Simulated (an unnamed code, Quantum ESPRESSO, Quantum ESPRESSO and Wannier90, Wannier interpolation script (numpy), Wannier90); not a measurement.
# Ir: spin Hall conductivity from Wannier functions

Aim: the intrinsic spin Hall conductivity of Ir and its change with filling.

Main program and level: Quantum ESPRESSO and Wannier90; PBE, plane waves, spinors with spin–orbit coupling; Wannier interpolation.

The database entry behind the starting cell differs from later determinations by our own check (0.1 to 0.3 % short, probably kX units), so it need not match the best structure at ambient conditions.

## 1. Set-up

It takes space group Fm-3m (No. 225, cubic). Conventional cell: a = 3.831 Å, b = 3.831 Å, c = 3.831 Å, α = 90.00°, β = 90.00°, γ = 90.00°. Nearest to Ir lie 12 Ir at 2.71 Å.

As a file:

```cif
data_structure
_symmetry_space_group_name_H-M 'Fm-3m'
_symmetry_Int_Tables_number 225
_cell_length_a 3.8312
_cell_length_b 3.8312
_cell_length_c 3.8312
_cell_angle_alpha 90.000
_cell_angle_beta 90.000
_cell_angle_gamma 90.000
_cell_volume 56.23
loop_
_atom_site_label
_atom_site_type_symbol
_atom_site_symmetry_multiplicity
_atom_site_Wyckoff_symbol
_atom_site_fract_x
_atom_site_fract_y
_atom_site_fract_z
_atom_site_occupancy
Ir1 Ir 4 a 0.00000 0.00000 0.00000 1
```

The cell is taken from the Crystallography Open Database. 

## 2. Self-consistent run

A spin Hall current needs spin–orbit coupling here, so the states are spinors from the start. The run fixes the density and the energy scale for the windows of the Wannier step.

The input, scf.in:

```
&control
  calculation = 'scf', prefix = 'w', outdir = './tmp', pseudo_dir = './pseudo'
/
&system
  ibrav = 0, nat = 1, ntyp = 1
  ecutwfc = 58
  occupations = 'smearing', smearing = 'fd', degauss = 0.003675
  nbnd = 29
  noncolin = .true., lspinorb = .true.
/
&electrons
  conv_thr = 1e-09, mixing_beta = 0.4, mixing_mode = 'plain', electron_maxstep = 100
/
CELL_PARAMETERS angstrom
 0.00000000 1.91560000 1.91560000
 1.91560000 0.00000000 1.91560000
 1.91560000 1.91560000 0.00000000
ATOMIC_SPECIES
 Ir 1.0 Ir.upf
ATOMIC_POSITIONS crystal
 Ir 0.00000000 0.00000000 0.00000000
K_POINTS automatic
 9 9 9 0 0 0
```

Started as:

```sh
$ OMP_NUM_THREADS=1 mpirun -n 4 pw.x -nk 4 -in scf.in > scf.out
```

Log:

```text
[excerpt: banner, timings and solver notes left out]
Program PWSCF v.7.5 starts
     bravais-lattice index     =            0
     lattice parameter (alat)  =       5.1194  a.u.
     unit-cell volume          =      94.8727 (a.u.)^3
     number of atoms/cell      =            1
     number of atomic types    =            1
     number of electrons       =        17.00
     number of Kohn-Sham states=           29
     kinetic-energy cutoff     =      58.0000  Ry
     charge density cutoff     =     232.0000  Ry
     scf convergence threshold =      1.0E-09
     mixing beta               =       0.4000
     number of iterations used =            8  plain     mixing
     Exchange-correlation= PBE
                           (   1   4   3   4   0   0   0)
     Non magnetic calculation with spin-orbit
     celldm(1)=   5.119396  celldm(2)=   0.000000  celldm(3)=   0.000000
     celldm(4)=   0.000000  celldm(5)=   0.000000  celldm(6)=   0.000000
     crystal axes: (cart. coord. in units of alat)
               a(1) = (   0.000000   0.707107   0.707107 )
               a(2) = (   0.707107   0.000000   0.707107 )
               a(3) = (   0.707107   0.707107   0.000000 )
     reciprocal axes: (cart. coord. in units 2 pi/alat)
               b(1) = ( -0.707107  0.707107  0.707107 )
               b(2) = (  0.707107 -0.707107  0.707107 )
               b(3) = (  0.707107  0.707107 -0.707107 )
     PseudoPot. # 1 for Ir read from file:
     ./pseudo/Ir.upf
     Pseudo is Norm-conserving + core correction, Zval = 17.0
     Generated using ONCVPSP code by D. R. Hamann
     atomic species   valence    mass     pseudopotential
     Ir               17.00     1.00000     Ir( 1.00)
     48 Sym. Ops., with inversion, found
   Cartesian axes
     site n.     atom                  positions (alat units)
         1        Ir     tau(   1) = (   0.0000000   0.0000000   0.0000000  )
     number of k points=    35  Fermi-Dirac smearing, width (Ry)=  0.0037
                       cart. coord. in units 2pi/alat
        k(    1) = (   0.0000000   0.0000000   0.0000000), wk =   0.0013717
        k(    2) = (   0.0785674   0.0785674  -0.0785674), wk =   0.0109739
        k(    3) = (   0.1571348   0.1571348  -0.1571348), wk =   0.0109739
        k(    4) = (   0.2357023   0.2357023  -0.2357023), wk =   0.0109739
        k(    5) = (   0.3142697   0.3142697  -0.3142697), wk =   0.0109739
        k(    6) = (   0.1571348   0.0000000  -0.0000000), wk =   0.0082305
        k(    7) = (   0.2357023   0.0785674  -0.0785674), wk =   0.0329218
        k(    8) = (   0.3142697   0.1571348  -0.1571348), wk =   0.0329218
[... cut ...]
    26.7120  26.7120  31.9651  31.9651  34.0303  34.0303  38.8142  38.8142
    41.9243  41.9243  46.7985  46.7985  51.7731
          k =-0.0000-0.3143 0.4714 (   702 PWs)   bands (ev):
   -66.5373 -66.5373 -33.4317 -33.4317 -20.1111 -20.1111 -19.7961 -19.7961
    20.3391  20.3391  20.7098  20.7098  20.8784  20.8784  24.3715  24.3715
    25.7535  25.7535  30.0643  30.0643  36.8208  36.8208  38.8838  38.8838
    42.9975  42.9975  47.9163  47.9163  49.3780
          k =-0.0786-0.5500 0.7071 (   709 PWs)   bands (ev):
   -66.5265 -66.5265 -33.4606 -33.4606 -20.1786 -20.1786 -19.8549 -19.8549
    18.7496  18.7496  19.2631  19.2631  23.9284  23.9284  26.1271  26.1271
    27.4186  27.4186  30.4338  30.4338  35.7127  35.7127  37.7065  37.7065
    39.8405  39.8405  49.1038  49.1038  50.4411
          k =-0.0000-0.4714 0.6285 (   713 PWs)   bands (ev):
   -66.5248 -66.5248 -33.4655 -33.4655 -20.1618 -20.1618 -19.8985 -19.8985
    19.2335  19.2335  19.9523  19.9523  22.8456  22.8456  25.1392  25.1392
    27.4037  27.4037  33.0213  33.0213  33.8395  33.8395  37.2847  37.2847
    40.1036  40.1036  48.9010  48.9010  52.4611
          k =-0.0786-0.3928 0.7071 (   710 PWs)   bands (ev):
   -66.5257 -66.5257 -33.4630 -33.4630 -20.1372 -20.1372 -19.9146 -19.9146
    19.8067  19.8067  20.6693  20.6693  21.4735  21.4735  24.5945  24.5945
    27.3815  27.3815  32.6961  32.6961  35.4166  35.4166  36.4823  36.4823
    40.1776  40.1776  50.0216  50.0216  50.5629
     the Fermi energy is    26.1486 ev
!    total energy              =    -230.71653720 Ry
     estimated scf accuracy    <          5.8E-10 Ry
     smearing contrib. (-TS)   =      -0.00024407 Ry
     internal energy E=F+TS    =    -230.71629314 Ry
     The total energy is F=E-TS. E is the sum of the following terms:
     one-electron contribution =     -32.81214012 Ry
     hartree contribution      =      28.99236144 Ry
     xc contribution           =     -43.87993797 Ry
     ewald contribution        =    -183.01657649 Ry
     convergence has been achieved in   7 iterations
     XML data file, charge density, pseudopotentials, collected wavefunctions
     Called by init_run:
     Called by electrons:
     Called by c_bands:
     Called by *egterg:
     Called by h_psi:
                                        0.00s GPU  (     298 calls)
     General routines
     Parallel routines
=------------------------------------------------------------------------------=
   JOB DONE.
=------------------------------------------------------------------------------=
=------------------------------------------------------------------------------=
   JOB DONE.
=------------------------------------------------------------------------------=
```

Run time: 9.2 s. Hardware: 4 MPI ranks of Arm Neoverse N1, shared host; 36 s of CPU time.

Read from the output:

```yaml
fermi_energy: 26.15 eV
```

The run, held to time reversal, converged; its Fermi energy lies at 26.15 eV on this program's zero.

## 3. States along a path

A path that lies mostly off the mesh serves as the test of the interpolation.

The input, bands.in:

```
&control
  calculation = 'bands', prefix = 'w', outdir = './tmp', pseudo_dir = './pseudo', verbosity = 'low'
/
&system
  ibrav = 0, nat = 1, ntyp = 1
  ecutwfc = 58
  occupations = 'smearing', smearing = 'fd', degauss = 0.003675
  nbnd = 29
  noncolin = .true., lspinorb = .true.
/
&electrons
  conv_thr = 1e-09, mixing_beta = 0.4, mixing_mode = 'plain', electron_maxstep = 100, diago_full_acc = .true.
/
CELL_PARAMETERS angstrom
 0.00000000 1.91560000 1.91560000
 1.91560000 0.00000000 1.91560000
 1.91560000 1.91560000 0.00000000
ATOMIC_SPECIES
 Ir 1.0 Ir.upf
ATOMIC_POSITIONS crystal
 Ir 0.00000000 0.00000000 0.00000000
K_POINTS crystal_b
6
 0.00000000 0.00000000 0.00000000 10
 0.50000000 0.00000000 0.50000000 10
 0.62500000 0.25000000 0.62500000 10
 0.37500000 0.37500000 0.75000000 10
 0.00000000 0.00000000 0.00000000 10
 0.50000000 0.50000000 0.50000000 10
```

Started as:

```sh
$ OMP_NUM_THREADS=1 mpirun -n 4 pw.x -nk 4 -in bands.in > bands.out
```

Log:

```text
[excerpt: banner, timings and solver notes left out]
[banner, memory and clock lines left out]
     bravais-lattice index     =            0
     lattice parameter (alat)  =       5.1194  a.u.
     unit-cell volume          =      94.8727 (a.u.)^3
     number of atoms/cell      =            1
     number of atomic types    =            1
     number of electrons       =        17.00
     number of Kohn-Sham states=           29
     kinetic-energy cutoff     =      58.0000  Ry
     charge density cutoff     =     232.0000  Ry
     Exchange-correlation= PBE
[...]
26.7158  26.7158  27.2798  27.2798  34.0747  34.0747  39.5061  39.5061
    44.9026  44.9026  46.0873  46.0873  55.2321
          k = 0.3536 0.3536 0.3536 (   718 PWs)   bands (ev):
   -66.5467 -66.5467 -33.4089 -33.4089 -20.1851 -20.1851 -19.5974 -19.5974
    17.9506  17.9506  21.6543  21.6543  22.5183  22.5183  25.2062  25.2062
    26.8147  26.8147  27.4056  27.4056  33.5766  33.5766  39.3546  39.3546
    44.6089  44.6089  45.7944  45.7944  55.6613
     XML data file, pseudopotentials, collected wavefunctions
                                        0.00s GPU  (     428 calls)
                                        0.00s GPU  (     428 calls)
```

It took 13 s on 4 MPI ranks; 53 s of CPU time.

## 4. Non-self-consistent run

This interface needs every point of a uniform mesh, without symmetry, and many empty states for the outer window.

The input, nscf.in:

```
&control
  calculation = 'nscf', prefix = 'w', outdir = './tmp', pseudo_dir = './pseudo', verbosity = 'low'
/
&system
  ibrav = 0, nat = 1, ntyp = 1
  ecutwfc = 58
  occupations = 'smearing', smearing = 'fd', degauss = 0.003675
  nbnd = 46
  noncolin = .true., lspinorb = .true.
  nosym = .true., noinv = .true.
/
&electrons
  conv_thr = 1e-09, mixing_beta = 0.4, mixing_mode = 'plain', electron_maxstep = 100, diago_full_acc = .true.
/
CELL_PARAMETERS angstrom
 0.00000000 1.91560000 1.91560000
 1.91560000 0.00000000 1.91560000
 1.91560000 1.91560000 0.00000000
ATOMIC_SPECIES
 Ir 1.0 Ir.upf
ATOMIC_POSITIONS crystal
 Ir 0.00000000 0.00000000 0.00000000
K_POINTS crystal
216
 0.0000000000 0.0000000000 0.0000000000 0.00462963
 0.0000000000 0.0000000000 0.1666666667 0.00462963
 0.0000000000 0.0000000000 0.3333333333 0.00462963
 ... (the rest of the uniform mesh)
```

Started as:

```sh
$ OMP_NUM_THREADS=1 mpirun -n 4 pw.x -nk 4 -in nscf.in > nscf.out
```

Log:

```text
[excerpt: banner, timings and solver notes left out]
[banner, memory and clock lines left out]
     bravais-lattice index     =            0
     lattice parameter (alat)  =       5.1194  a.u.
     unit-cell volume          =      94.8727 (a.u.)^3
     number of atoms/cell      =            1
     number of atomic types    =            1
     number of electrons       =        17.00
     number of Kohn-Sham states=           46
     kinetic-energy cutoff     =      58.0000  Ry
     charge density cutoff     =     232.0000  Ry
[...]
Dense  grid:     5769 G-vectors     FFT dimensions: (  25,  25,  25)
     The potential is recalculated from file :
     ./tmp/w.save/charge-density
     Starting wfcs are   20 randomized atomic wfcs +   26 random wfcs
     Band Structure Calculation
     End of band structure calculation
     Number of k-points >= 100: set verbosity='high' to print the bands.
     the Fermi energy is    25.7630 ev
     (compare with:    26.1486 eV, computed in scf)
     XML data file, pseudopotentials, collected wavefunctions
                                        0.00s GPU  (    2173 calls)
                                        0.00s GPU  (    2173 calls)
```

Wall time 93 s (4 MPI ranks); 6.2 min of CPU time.

## 5. The interface to Wannier90

Overlaps between neighbouring points give spreads and the position operator; the spin matrices serve the spin current.

The input, pw2wan.in:

```
&inputpp
  outdir = './tmp', prefix = 'w', seedname = 'w'
  write_mmn = .true., write_amn = .true., write_spn = .true., spn_formatted = .true.
/
```

Started as:

```sh
$ OMP_NUM_THREADS=1 mpirun -n 4 pw2wannier90.x -in pw2wan.in > pw2wannier90.out
```

Log:

```text
[excerpt: banner, timings and solver notes left out]
[banner, memory and clock lines left out]
     Reading nscf_save data
     ./tmp/w.save/
     IMPORTANT: XC functional enforced from input :
     Exchange-correlation= PBE
                           (   1   4   3   4   0   0   0)
     Any further DFT definition will be discarded
     Please, verify this is what you really want
     Reading collected, re-writing distributed wavefunctions
      Spin CASE ( non-collinear )
  Wannier mode is: standalone
  -----------------
  *** Reading nnkp
  -----------------
[...]
0.000000    0.000000    0.000000  1  1  1    1.000000
[... cut ...]
  *** Compute  A projections
  Number of local k points =      216
  AMN calculated
  ---------------
  *** Compute  M
  ---------------
  Number of local k points =      216
  MMN calculated
  ------------------
  *** Compute  Spin
  ------------------
  Number of local k points =      216
  SPIN calculated
  *** Orbital terms are not computed
  *** SHC terms are not computed
  ----------------
  *** Write bands
  ----------------
  *** Plot info is not printed
  *** Parity info is not printed
  ------------
  *** Stop pp
  ------------
     Internal routines:
     Internal routines:
```

It took 24 s on 4 MPI ranks; 93 s of CPU time.

## 6. Wannier90

The subspace is chosen for smoothness across the zone with the frozen states kept; with no localisation steps the functions are the projections of the trial orbitals on that subspace.

The input, w.win:

```
num_wann = 18
num_bands = 38
exclude_bands = 1-8
dis_win_max = 69.41
dis_froz_max = 29.15
dis_num_iter = 100
dis_conv_tol = 1e-7
dis_mix_ratio = 0.8
num_iter = 0
conv_tol = 1e-6
conv_window = 4
num_print_cycles = 50
guiding_centres = true
spinors = true
spn_formatted = true
write_u_matrices = true
begin projections
f=0.000000,0.000000,0.000000:s;p;d
end projections
begin unit_cell_cart
ang
 0.00000000 1.91560000 1.91560000
 1.91560000 0.00000000 1.91560000
 1.91560000 1.91560000 0.00000000
end unit_cell_cart
begin atoms_frac
Ir 0.00000000 0.00000000 0.00000000
end atoms_frac
mp_grid = 6 6 6
begin kpoints
 0.0000000000 0.0000000000 0.0000000000
 0.0000000000 0.0000000000 0.1666666667
 0.0000000000 0.0000000000 0.3333333333
 ... (the rest of the uniform mesh)
end kpoints
```

Started as:

```sh
$ OMP_NUM_THREADS=1 mpirun -n 4 wannier90.x w > wannier90.out
```

Log:

```text
[excerpt: banners, tables of k-points and intermediate centres left out]
                                    SYSTEM
                                    ------
                              Lattice Vectors (Ang)
                    a_1     0.000000   1.915600   1.915600
                    a_2     1.915600   0.000000   1.915600
                    a_3     1.915600   1.915600   0.000000
                   Unit Cell Volume:      14.05868  (Ang^3)
                        Reciprocal-Space Vectors (Ang^-1)
                    b_1    -1.640005   1.640005   1.640005
                    b_2     1.640005  -1.640005   1.640005
                    b_3     1.640005   1.640005  -1.640005
 *----------------------------------------------------------------------------*
 |   Site       Fractional Coordinate          Cartesian Coordinate (Ang)     |
 +----------------------------------------------------------------------------+
 | ir   1   0.00000   0.00000   0.00000   |    0.00000   0.00000   0.00000    |
 *----------------------------------------------------------------------------*
                                ------------
                                K-POINT GRID
                                ------------
             Grid size =  6 x  6 x  6      Total points =  216
 *---------------------------------- MAIN ------------------------------------*
 |  Number of Wannier Functions               :                18             |
 |  Number of Objective Wannier Functions     :                18             |
 |  Number of input Bloch states              :                38             |
 |  Output verbosity (1=low, 5=high)          :                 1             |
[... cut ...]
 |  Iter     Omega_I(i-1)      Omega_I(i)      Delta (frac.)    Time   |<-- DIS
 +---------------------------------------------------------------------+<-- DIS
[... further iterations ...]
             <<<      Delta < 1.000E-07  over  3 iterations     >>>
             <<< Disentanglement convergence criteria satisfied >>>
        Final Omega_I    14.65990900 (Ang^2)
 +----------------------------------------------------------------------------+
 Writing checkpoint file w.chk... done
 *------------------------------- WANNIERISE ---------------------------------*
[... further iterations ...]
 | Iter  Delta Spread     RMS Gradient      Spread (Ang^2)  |<-- CONV
 +--------------------------------------------------------------------+<-- CONV
 Initial State
      0     0.252E+02     0.0000000000       25.1916204799  <-- CONV
 Final State
  WF centre and spread    1  (  0.000000, -0.000000, -0.000000 )     1.92958932
  WF centre and spread    2  ( -0.000000,  0.000000,  0.000000 )     1.92958932
  WF centre and spread    3  ( -0.000000, -0.000000, -0.000000 )     2.12640124
  WF centre and spread    4  ( -0.000000,  0.000000, -0.000000 )     2.12640124
  WF centre and spread    5  (  0.000000,  0.000000,  0.000000 )     2.12651072
  WF centre and spread    6  (  0.000000,  0.000000, -0.000000 )     2.12651072
  WF centre and spread    7  ( -0.000000,  0.000000, -0.000000 )     2.12651071
  WF centre and spread    8  ( -0.000000, -0.000000,  0.000000 )     2.12651072
  WF centre and spread    9  ( -0.000000, -0.000000,  0.000000 )     0.87653621
  WF centre and spread   10  ( -0.000000,  0.000000,  0.000000 )     0.87653621
  WF centre and spread   11  ( -0.000000,  0.000000,  0.000000 )     0.84457518
  WF centre and spread   12  (  0.000000, -0.000000, -0.000000 )     0.84457518
  WF centre and spread   13  (  0.000000, -0.000000, -0.000000 )     0.84457518
  WF centre and spread   14  ( -0.000000,  0.000000,  0.000000 )     0.84457518
  WF centre and spread   15  ( -0.000000,  0.000000,  0.000000 )     0.87653627
  WF centre and spread   16  ( -0.000000,  0.000000,  0.000000 )     0.87653627
  WF centre and spread   17  ( -0.000000,  0.000000,  0.000000 )     0.84457540
  WF centre and spread   18  ( -0.000000, -0.000000, -0.000000 )     0.84457540
  Sum of centres and spreads (  0.000000,  0.000000, -0.000000 )    25.19162048
         Spreads (Ang^2)       Omega I      =    14.659908999
        ================       Omega D      =     0.003193242
                               Omega OD     =    10.528518240
    Final Spread (Ang^2)       Omega Total  =    25.191620480
 Writing checkpoint file w.chk... done
 *---------------------------------------------------------------------------*
 |                               PLOTTING                                    |
 *---------------------------------------------------------------------------*
 All done: wannier90 exiting
```

This step gave:

* gauge-invariant spread: 14.66 Å²
* diagonal spread: 0.003193 Å²
* off-diagonal spread: 10.53 Å²
* total spread: 25.19 Å²

[end of part 1 of 2]

[Logs and program files are shortened in this print: banners, set-up blocks, solver, clock and traceback lines can be left out without a mark of their own.]

[Logs are printed without paths, hosts, clocks, repeated set-up lines and the standing remarks that a program may print on its own settings, such as how far it seeks lower states.]

[Hosts, paths, dates, database ids (printed as entryN), source tags and the programs' standing remarks are cut or masked in the printed files.]

[Where a cell is said to come from a database of computed structures, the database is the Materials Project.]

[Lattice constants of own cells that a recipe calls measured were typed without a cited source.]
